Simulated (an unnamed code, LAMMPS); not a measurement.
# A vacancy of O at several sites of glassy 58ZnO-42GeO2 (mol %) (104 atoms)

Aim: make a vacancy of O at several sites of glassy 58ZnO-42GeO2 (mol %) (104 atoms), relax each, and compare their energies.

Calculated with the unnamed code; Kohn-Sham DFT, PBE, PAW (set soft_1), plane waves.

## (1) Set-up

The cell holds 104 atoms: 25 Zn, 18 Ge and 61 O. Cell: a = 11.290 Å, b = 11.290 Å, c = 11.290 Å, α = 90.0°, β = 90.0°, γ = 90.0°. 104 atoms (25 Zn, 18 Ge, 61 O) placed at random at 4.35 g/cm³, melted at 4000 K for 10 ps at fixed volume with the Morse and Coulomb pair potential with partial charges (Pedone, Malavasi, Menziani, Cormack and Segre, J. Phys. Chem. B 110, 11780 (2006)). Quenched from 4000 K to 300 K at 200 K/ps and fixed volume, held 10 ps at zero pressure.

What the set-up can't give: The quench rate of 200 K/ps is orders of magnitude faster than experiment, which tends to freeze in extra defects. The network of bonds at the start is that of the classical potential that made the cell, and needn't be the one that DFT or experiment would give. Only the Γ point is sampled, in a cell whose shortest periodic width is 11 Å.

## (2) Single point at the start

A single point comes first, to see the forces before anything moves.

input.yaml

```yaml
crystal:
  lattice:
    - [11.28964, 0.0, 0.0]
    - [0.0, 11.28964, 0.0]
    - [0.0, 0.0, 11.28964]
  atoms:
    - { symbol: Zn, position: [0.29178, 0.85393, 0.19235] }
    - { symbol: Zn, position: [0.86857, 0.57188, 0.02981] }
    - { symbol: Zn, position: [0.26104, 0.41442, 0.6587] }
    - { symbol: Zn, position: [0.2599, 0.93822, 0.93066] }
    - { symbol: Zn, position: [0.00328, 0.48373, 0.73237] }
    - { symbol: Zn, position: [0.3941, 0.24612, 0.4779] }
    - { symbol: Zn, position: [0.70908, 0.92127, 0.77108] }
    - { symbol: Zn, position: [0.85218, 0.24497, 0.55486] }
    - { symbol: Zn, position: [0.71092, 0.35582, 0.70168] }
    - { symbol: Zn, position: [0.93081, 0.47133, 0.26146] }
    - { symbol: Zn, position: [0.00609, 0.96507, 0.13556] }
    - { symbol: Zn, position: [0.18418, 0.24309, 0.80335] }
    - { symbol: Zn, position: [0.12517, 0.13038, 0.61457] }
    - { symbol: Zn, position: [0.17105, 0.84957, 0.68968] }
    - { symbol: Zn, position: [0.92997, 0.17033, 0.35263] }
    - { symbol: Zn, position: [0.64472, 0.70511, 0.815] }
    - { symbol: Zn, position: [0.21934, 0.34238, 0.1937] }
    - { symbol: Zn, position: [0.40873, 0.70603, 0.36115] }
    - { symbol: Zn, position: [0.36452, 0.71221, 0.72395] }
    - { symbol: Zn, position: [0.89264, 0.82471, 0.90084] }
    - { symbol: Zn, position: [0.84268, 0.50629, 0.554] }
    - { symbol: Zn, position: [0.44972, 0.46566, 0.37323] }
    - { symbol: Zn, position: [0.58563, 0.80482, 0.54539] }
    - { symbol: Zn, position: [0.11244, 0.32559, 0.44879] }
    - { symbol: Zn, position: [0.16738, 0.16188, 0.02714] }
    - { symbol: Ge, position: [0.69399, 0.58, 0.33511] }
    - { symbol: Ge, position: [0.21193, 0.11462, 0.29077] }
    - { symbol: Ge, position: [0.51579, 0.51834, 0.64168] }
    - { symbol: Ge, position: [0.93392, 0.75754, 0.67927] }
    - { symbol: Ge, position: [0.53754, 0.42586, 0.92422] }
    - { symbol: Ge, position: [0.56972, 0.10727, 0.62947] }
    - { symbol: Ge, position: [0.8495, 0.88619, 0.43189] }
    - { symbol: Ge, position: [0.33536, 0.97008, 0.48809] }
    - { symbol: Ge, position: [0.03368, 0.72755, 0.25887] }
    - { symbol: Ge, position: [0.94538, 0.09662, 0.88408] }
    - { symbol: Ge, position: [0.74136, 0.77927, 0.11558] }
    - { symbol: Ge, position: [0.52045, 0.93395, 0.02205] }
    - { symbol: Ge, position: [0.18495, 0.6021, 0.4927] }
    - { symbol: Ge, position: [0.12582, 0.47336, 0.954] }
    - { symbol: Ge, position: [0.42995, 0.16463, 0.88582] }
    - { symbol: Ge, position: [0.77571, 0.29964, 0.04524] }
    - { symbol: Ge, position: [0.66503, 0.278, 0.30455] }
    - { symbol: Ge, position: [0.36573, 0.56514, 0.11027] }
    - { symbol: O, position: [0.61795, 0.87442, 0.12422] }
    - { symbol: O, position: [0.44523, 0.07894, 0.53241] }
    - { symbol: O, position: [0.71559, 0.81043, 0.44233] }
    - { symbol: O, position: [0.85521, 0.98473, 0.84315] }
    - { symbol: O, position: [0.72062, 0.67234, 0.21828] }
    - { symbol: O, position: [0.04835, 0.03464, 0.98418] }
    - { symbol: O, position: [0.14061, 0.46624, 0.54375] }
    - { symbol: O, position: [0.02766, 0.80583, 0.78628] }
    - { symbol: O, position: [0.85994, 0.20156, 0.96164] }
    - { symbol: O, position: [0.66858, 0.49348, 0.57695] }
    - { symbol: O, position: [0.06668, 0.07572, 0.2552] }
    - { symbol: O, position: [0.26621, 0.16976, 0.16033] }
    - { symbol: O, position: [0.61755, 0.96427, 0.63755] }
    - { symbol: O, position: [0.57969, 0.45924, 0.7806] }
    - { symbol: O, position: [0.36681, 0.69199, 0.19397] }
    - { symbol: O, position: [0.67308, 0.36728, 0.96401] }
    - { symbol: O, position: [0.49748, 0.15139, 0.7537] }
    - { symbol: O, position: [0.10902, 0.66436, 0.37721] }
    - { symbol: O, position: [0.30324, 0.84783, 0.79491] }
    - { symbol: O, position: [0.80341, 0.27838, 0.38536] }
    - { symbol: O, position: [0.83629, 0.02584, 0.39627] }
    - { symbol: O, position: [0.06682, 0.36098, 0.28431] }
    - { symbol: O, position: [0.92189, 0.85548, 0.56171] }
    - { symbol: O, position: [0.99283, 0.53449, 0.91126] }
    - { symbol: O, position: [0.95377, 0.61312, 0.63208] }
    - { symbol: O, position: [0.69312, 0.1995, 0.62895] }
    - { symbol: O, position: [0.40952, 0.84176, 0.46941] }
    - { symbol: O, position: [0.37438, 0.53822, 0.70873] }
    - { symbol: O, position: [0.74815, 0.68956, 0.9804] }
    - { symbol: O, position: [0.93036, 0.82164, 0.3196] }
    - { symbol: O, position: [0.13546, 0.33623, 0.0269] }
    - { symbol: O, position: [0.01612, 0.20296, 0.51728] }
    - { symbol: O, position: [0.21414, 0.97824, 0.57858] }
    - { symbol: O, position: [0.28688, 0.99154, 0.34143] }
    - { symbol: O, position: [0.70564, 0.23568, 0.16533] }
    [... 20 atom lines left out ...]
    - { symbol: O, position: [0.86344, 0.87112, 0.08843] }
    - { symbol: O, position: [0.87765, 0.38304, 0.66677] }
    - { symbol: O, position: [0.28327, 0.12678, 0.88916] }
    - { symbol: O, position: [0.45987, 0.39964, 0.54943] }
    - { symbol: O, position: [0.24914, 0.24409, 0.64207] }
    - { symbol: O, position: [0.23615, 0.54811, 0.02604] }
kpoints:
  mp_grid: { grid: [1, 1, 1] }
hamiltonian:
  xc: pbe
  pseudopotentials: { kind: paw, paw: { folder: soft_1 } }
scf:
  occupations: { method: fixed }
output:
  forces: true
```

On the command line:

```bash
dft run input.yaml --threads 4 --pin off --max-ram 15872MiB --backend cpu --events-out ev --progress --plain --runs-dir out
```

Numbers of over 12 decimals in the logs are rounded to 6 here.

The program printed:

```text
Engine: dft, x86_64-unknown-linux-gnu
Pseudopotentials: kind: paw
Pseudopotential: Zn, paw, valence charge 12, recommended cutoff 420 eV (normal), soft_1/Zn.paw
Pseudopotential: Ge, paw, valence charge 14, recommended cutoff 420 eV (normal), soft_1/Ge.paw
Pseudopotential: O, paw, valence charge 6, recommended cutoff 420 eV (normal), soft_1/O.paw
[... 5 lines on functional and potentials left out ...]
Crystal: 104 atoms, lattice volume = 1438.932 Å³
Basis set: ecut = 420 eV, 28113 PW (Γ), exchange–correlation on 160×160×160 points (8 copies of the dense FFT grid, shifted against one another)
Bands: 563, of which v1, the nominal top of the filled ones, is band 459 counted from 1 (458 counted from 0)
Symmetry: 1 space group operations
Space group: P1 (ITA 1), of the structure as read, at distance tolerance 1.1e-4 Å
k-points: 1
[... 7 lines on functional and potentials left out ...]
Initial density: superposition of atomic densities (chi_scale 0.1, normalization cell, long waves 16 % of neutral atoms (reshape's long-wave potential 1.16 eV rms, cloud 1.88 Å wide))
Initial wavefunctions: pseudopotential atomic-orbital guess
Functional: x = pbe(κ = 0.804, μ = 0.219515), c = pbe(β = 0.066725)
SCF iter   1: F=—  HF=-194918.130165 eV  |F-HF|=—  |Δ(HF+E_count)|=         —  Δρ=1.05e-1  dr2=1.11e2  ethr=3.10e-3  ⟨swp⟩=5.0  Hψ=1844  notcnv=0  defer=101
preconditioner: auto → Resta (q_TF=auto, 2.531 Å⁻¹)  ε∞=3.8  [insulator: Δε(μ)=1.047 eV  Ē_g=17.881 eV  n_scr=388 (ndim 8)  ℏωp=29.7 eV  f_vac=0.123  ε∞_Penn≈3.8]
SCF iter   2: F=—  HF=-194888.919315 eV  |F-HF|=—  |Δ(HF+E_count)|=    2.92e1  Δρ=3.48e-2  dr2=1.41e1  ethr=3.10e-3  ⟨swp⟩=3.0  Hψ=956  notcnv=0  defer=102
SCF iter   3: F=—  HF=-194884.704694 eV  |F-HF|=—  |Δ(HF+E_count)|=    4.21e0  Δρ=1.85e-2  dr2=4.67e0  ethr=1.54e-3  ⟨swp⟩=2.0  Hψ=907  notcnv=0  defer=102
SCF iter   4: F=—  HF=-194884.112905 eV  |F-HF|=—  |Δ(HF+E_count)|=   5.92e-1  Δρ=8.34e-3  dr2=6.73e-1  ethr=5.08e-4  ⟨swp⟩=3.0  Hψ=764  notcnv=0  defer=102
SCF iter   5: F=—  HF=-194884.241247 eV  |F-HF|=—  |Δ(HF+E_count)|=   1.28e-1  Δρ=3.82e-3  dr2=1.48e-1  ethr=7.33e-5  ⟨swp⟩=2.0  Hψ=922  notcnv=0  defer=102
SCF iter   6: F=—  HF=-194884.259888 eV  |F-HF|=—  |Δ(HF+E_count)|=   1.86e-2  Δρ=1.35e-3  dr2=2.29e-2  ethr=1.62e-5  ⟨swp⟩=3.0  Hψ=826  notcnv=0  defer=102
SCF iter   7: F=—  HF=-194884.262882 eV  |F-HF|=—  |Δ(HF+E_count)|=   2.99e-3  Δρ=6.62e-4  dr2=5.96e-3  ethr=2.50e-6  ⟨swp⟩=2.0  Hψ=917  notcnv=0  defer=102
SCF iter   8: F=—  HF=-194884.267694 eV  |F-HF|=—  |Δ(HF+E_count)|=   4.81e-3  Δρ=4.06e-4  dr2=2.12e-3  ethr=6.49e-7  ⟨swp⟩=2.0  Hψ=827  notcnv=0  defer=102
SCF iter   9: F=—  HF=-194884.267704 eV  |F-HF|=—  |Δ(HF+E_count)|=   9.54e-6  Δρ=1.74e-4  dr2=3.00e-4  ethr=2.31e-7  ⟨swp⟩=2.0  Hψ=927  notcnv=0  defer=102
SCF iter  10: F=—  HF=-194884.267765 eV  |F-HF|=—  |Δ(HF+E_count)|=   6.15e-5  Δρ=5.11e-5  dr2=3.41e-5  ethr=3.27e-8  ⟨swp⟩=2.0  Hψ=915  notcnv=0  defer=96
SCF iter  11: F=—  HF=-194884.265873 eV  |F-HF|=—  |Δ(HF+E_count)|=   1.89e-3  Δρ=5.04e-5  dr2=2.85e-5  ethr=3.72e-9  ⟨swp⟩=2.0  Hψ=1022  notcnv=0  defer=96
SCF iter  12: F=—  HF=-194884.265873 eV  |F-HF|=—  |Δ(HF+E_count)|=   2.49e-7  Δρ=1.17e-5  dr2=1.98e-6  ethr=3.11e-9  ⟨swp⟩=2.0  Hψ=926  notcnv=0  defer=96
SCF iter  13: F=—  HF=-194884.265874 eV  |F-HF|=—  |Δ(HF+E_count)|=   1.41e-6  Δρ=8.32e-6  dr2=7.41e-7  ethr=2.16e-10  ⟨swp⟩=2.0  Hψ=865  notcnv=0  defer=96
SCF iter  14: F=-194884.265874 eV  HF=-194884.265874 eV  |F-HF|=4.16e-8  |Δ(HF+E_count)|=   7.28e-8  Δρ=1.91e-6  dr2=6.59e-8  ethr=1.09e-11  ⟨swp⟩=3.0  Hψ=1962  notcnv=0
SCF 1 converged in 14 iterations: F = -194884.265874 eV  dr2 = 6.59e-8
  greatest PAW one-centre occupation: 0.999 electrons in one spin orbital (limit 2), on the Ge atom at site 27 (counted from 0), in its partial waves of l = 2
SCF converged after 14 iterations
Free energy (F): -194884.265874 eV
Harris-Foulkes:  -194884.265874 eV  (|F-HF|=4.16e-8)
Internal energy: -194884.265874 eV  (E = F + TS)
E sigma→0 (E₀):  -194884.265874 eV
Fermi energy:    5.364250 eV
--- Per-component energies (eV) ---
  E_band       = -4289.689450
  E_kinetic    = 15639.321916
  E_local      = -131329.544207  (includes V_loc(G=0)·N_el)
  E_nonlocal   = 27931.092885
  E_hartree    = 55095.898618
  E_xc         = -7550.023620
  E_vxc        = -7938.106067  (∫ρ·V_xc dr)
  E_paw        = -93857.391433  (= ΣΔE_a)
  E_vpaw       = -18784.288469  (= ΣTr[D̂ρ^β])
  E_aug_tail   = 0.041481  (compensation charges beyond the density's cutoff)
  E_ewald      = -60813.661515
  E_smearing   = -0.000000  (= −TS)
  E_closure    = -0.000000  (closes the sum)
  Σ components = -194884.265874   (vs F -194884.265874, Δ=0.00e0)
--- Forces (eV/Å), atoms counted from 1 ---
  atom   1  Zn    -0.53877684    -0.49108201    -0.09177958
  atom   2  Zn    -0.01864980    -0.42327419    -0.06569390
  atom   3  Zn     1.38408636     0.51209338     0.05827917
  atom   4  Zn     0.31580485    -0.05612669    -1.43071693
  atom   5  Zn     0.49970028    -0.40755472     0.69076652
  atom   6  Zn     0.87984409     0.33703034     0.53737917
  atom   7  Zn    -0.32544804     0.99259151     0.38122521
  atom   8  Zn    -0.08672135    -0.45878502    -0.19931606
  atom   9  Zn    -1.11007938     1.06269428    -0.02259387
  atom  10  Zn     0.81313002    -0.99038086    -0.43481175
  atom  11  Zn    -0.55897311    -0.81954008     1.11214035
  atom  12  Zn     0.01408329     0.19479353     0.05578721
  atom  13  Zn     0.32876378    -1.16375508    -0.23636868
  atom  14  Zn    -0.43988967     0.15048883    -0.34287804
[...]
atom 103  O      0.64804949     0.30429827    -0.02030622
  atom 104  O      0.00893217     1.87657173    -0.31868300
  max |Σ_I F_I| component: 7.79e-5 eV/Å
```

Wall time 15 s (4 threads of Intel Xeon Platinum 8488C (Sapphire Rapids), shared host); peak memory 2.3 GiB; 52 s of CPU time.

In the SCF lines HF is the Harris–Foulkes energy and dr2 the Hartree energy of the density residual, in eV; the loop may stop once dr2 is under the threshold and the program's other checks hold. Hψ counts applications of the Hamiltonian.

The r.m.s. force at the start is 1.0 eV/Å.

## (3) Relaxation

With the cell held, the atoms are moved downhill towards a nearby minimum.

input.yaml

```yaml
crystal:
  lattice:
    - [11.28964, 0.0, 0.0]
    - [0.0, 11.28964, 0.0]
    - [0.0, 0.0, 11.28964]
  atoms:
    [... the 104 atom lines of step 2 ...]
kpoints:
  mp_grid: { grid: [1, 1, 1] }
hamiltonian:
  xc: pbe
  pseudopotentials: { kind: paw, paw: { folder: soft_1 } }
scf:
  occupations: { method: fixed }
output:
  forces: true
relax:
  f_tol: 0.05
  max_steps: 120
```

The program printed:

```text
[...]
Crystal: 104 atoms, lattice volume = 1438.932 Å³
Basis set: ecut = 420 eV, 28113 PW (Γ), exchange–correlation on 160×160×160 points (8 copies of the dense FFT grid, shifted against one another)
Bands: 563, of which v1, the nominal top of the filled ones, is band 459 counted from 1 (458 counted from 0)
Symmetry: 1 space group operations
[...]
k-points: 1
[...]
SCF iter   1: F=—  HF=-194918.130165 eV  |F-HF|=—  |Δ(HF+E_count)|=         —  Δρ=1.05e-1  dr2=1.11e2  ethr=3.10e-3  ⟨swp⟩=5.0  Hψ=1844  notcnv=0  defer=101
[...]
SCF iter   9: F=—  HF=-194884.265761 eV  |F-HF|=—  |Δ(HF+E_count)|=   7.44e-6  Δρ=1.74e-4  dr2=3.00e-4  ethr=2.31e-7  ⟨swp⟩=2.0  Hψ=926  notcnv=0  defer=102
SCF iter  10: F=-194884.265860 eV  HF=-194884.265823 eV  |F-HF|=3.65e-5  |Δ(HF+E_count)|=   6.16e-5  Δρ=5.14e-5  dr2=3.43e-5  ethr=6.81e-9  ⟨swp⟩=3.0  Hψ=2130  notcnv=0
SCF 1 converged in 10 iterations: F = -194884.265860 eV  dr2 = 3.43e-5
[...]
relax step   1: F+E_penalty+E_count = -194884.26585961 eV  Δ(F+E_penalty+E_count) = +0.000e0 eV  max|allowed force component| = 3.787e0 eV/Å  Δτ_max = 0.0000 Å  (10 SCF iters, dr2 threshold 6.25e-5 eV, accepted)
[...]
relax step   2: F+E_penalty+E_count = -194889.60601010 eV  Δ(F+E_penalty+E_count) = -5.340e0 eV  max|allowed force component| = 1.751e0 eV/Å  Δτ_max = 0.1454 Å  (8 SCF iters, dr2 threshold 1.00e-4 eV, accepted)
[...]
relax step   3: F+E_penalty+E_count = -194892.52273225 eV  Δ(F+E_penalty+E_count) = -2.917e0 eV  max|allowed force component| = 5.246e-1 eV/Å  Δτ_max = 0.1974 Å  (8 SCF iters, dr2 threshold 1.00e-4 eV, accepted)
relax step   4: F+E_penalty+E_count = -194893.11477034 eV  Δ(F+E_penalty+E_count) = -5.920e-1 eV  max|allowed force component| = 3.913e-1 eV/Å  Δτ_max = 0.2000 Å  (8 SCF iters, dr2 threshold 2.47e-5 eV, accepted)
relax step   5: F+E_penalty+E_count = -194893.43701884 eV  Δ(F+E_penalty+E_count) = -3.222e-1 eV  max|allowed force component| = 2.750e-1 eV/Å  Δτ_max = 0.1950 Å  (8 SCF iters, dr2 threshold 1.37e-5 eV, accepted)
relax step   6: F+E_penalty+E_count = -194893.66885233 eV  Δ(F+E_penalty+E_count) = -2.318e-1 eV  max|allowed force component| = 2.760e-1 eV/Å  Δτ_max = 0.2000 Å  (7 SCF iters, dr2 threshold 3.74e-5 eV, accepted)
relax step   7: F+E_penalty+E_count = -194893.84432831 eV  Δ(F+E_penalty+E_count) = -1.755e-1 eV  max|allowed force component| = 1.165e-1 eV/Å  Δτ_max = 0.2000 Å  (8 SCF iters, dr2 threshold 3.76e-5 eV, accepted)
relax step   8: F+E_penalty+E_count = -194893.89796738 eV  Δ(F+E_penalty+E_count) = -5.364e-2 eV  max|allowed force component| = 9.962e-2 eV/Å  Δτ_max = 0.2000 Å  (11 SCF iters, accepted)
relax step   9: F+E_penalty+E_count = -194893.93085691 eV  Δ(F+E_penalty+E_count) = -3.289e-2 eV  max|allowed force component| = 8.651e-2 eV/Å  Δτ_max = 0.2000 Å  (11 SCF iters, accepted)
relax step  10: F+E_penalty+E_count = -194893.95823960 eV  Δ(F+E_penalty+E_count) = -2.738e-2 eV  max|allowed force component| = 1.628e-1 eV/Å  Δτ_max = 0.2000 Å  (8 SCF iters, dr2 threshold 5.47e-6 eV, accepted)
relax step  11: F+E_penalty+E_count = -194893.99259947 eV  Δ(F+E_penalty+E_count) = -3.436e-2 eV  max|allowed force component| = 8.919e-2 eV/Å  Δτ_max = 0.2000 Å  (7 SCF iters, dr2 threshold 2.00e-5 eV, accepted)
relax step  12: F+E_penalty+E_count = -194894.00533882 eV  Δ(F+E_penalty+E_count) = -1.274e-2 eV  max|allowed force component| = 2.611e-1 eV/Å  Δτ_max = 0.1955 Å  (10 SCF iters, accepted)
relax step  13: F+E_penalty+E_count = -194894.01996058 eV  Δ(F+E_penalty+E_count) = -1.462e-2 eV  max|allowed force component| = 1.277e-1 eV/Å  Δτ_max = 0.0318 Å  (6 SCF iters, dr2 threshold 2.05e-5 eV, accepted)
relax step  14: F+E_penalty+E_count = -194894.03092466 eV  Δ(F+E_penalty+E_count) = -1.096e-2 eV  max|allowed force component| = 8.842e-2 eV/Å  Δτ_max = 0.2000 Å  (8 SCF iters, dr2 threshold 3.90e-6 eV, accepted)
relax step  15: F+E_penalty+E_count = -194894.03764555 eV  Δ(F+E_penalty+E_count) = -6.721e-3 eV  max|allowed force component| = 6.141e-2 eV/Å  Δτ_max = 0.0260 Å  (9 SCF iters, accepted)
[...]
relax step  16: F+E_penalty+E_count = -194894.04078812 eV  Δ(F+E_penalty+E_count) = -3.143e-3 eV  max|allowed force component| = 4.749e-2 eV/Å  Δτ_max = 0.0406 Å  (9 SCF iters, accepted)
SCF converged after 9 iterations
Free energy (F): -194894.040788 eV
[...]
Internal energy: -194894.040788 eV  (E = F + TS)
E sigma→0 (E₀):  -194894.040788 eV
Fermi energy:    5.145381 eV
[...]
Σ components = -194894.040788   (vs F -194894.040788, Δ=0.00e0)
--- Forces (eV/Å), atoms counted from 1 ---
  atom   1  Zn    -0.00379165     0.00298171    -0.01341899
  atom   2  Zn     0.01023427    -0.00796639    -0.00283424
  atom   3  Zn    -0.00780839    -0.01004869     0.00866340
  atom   4  Zn     0.00310253     0.00262484    -0.00159947
[...]
atom 104  O     -0.00447317    -0.00700877    -0.00147789
  max |Σ_I F_I| component: 1.03e-4 eV/Å
--- Relaxed structure (16 steps of the walk, 16 accepted, 0 SCFs on fresh bases) ---
  F+E_penalty+E_count = -194894.04078812 eV   max|allowed force component| = 4.749e-2 eV/Å
  atoms:
    - { symbol: Zn, position: [0.282332, 0.815113, 0.127474] }
    - { symbol: Zn, position: [0.872077, 0.563992, 0.034210] }
    - { symbol: Zn, position: [0.274503, 0.433065, 0.664097] }
    - { symbol: Zn, position: [0.289270, 0.959455, 0.880672] }
[...]
- { symbol: O, position: [0.245636, 0.579886, 0.00532411] }
```

Elapsed: 2.6 min, on 4 threads; peak memory 2.3 GiB.

The relaxation converged after 16 steps, 9.77 eV below its start, with a largest force component of 0.047 eV/Å.

(Continued in part 2 of 3.)

[Logs are printed without paths, hosts, clocks, repeated set-up lines and the standing remarks that a program may print on its own settings, such as how far it seeks lower states.]

[Hosts, paths, dates, database ids (printed as entryN), source tags and the programs' standing remarks are cut or masked in the printed files.]
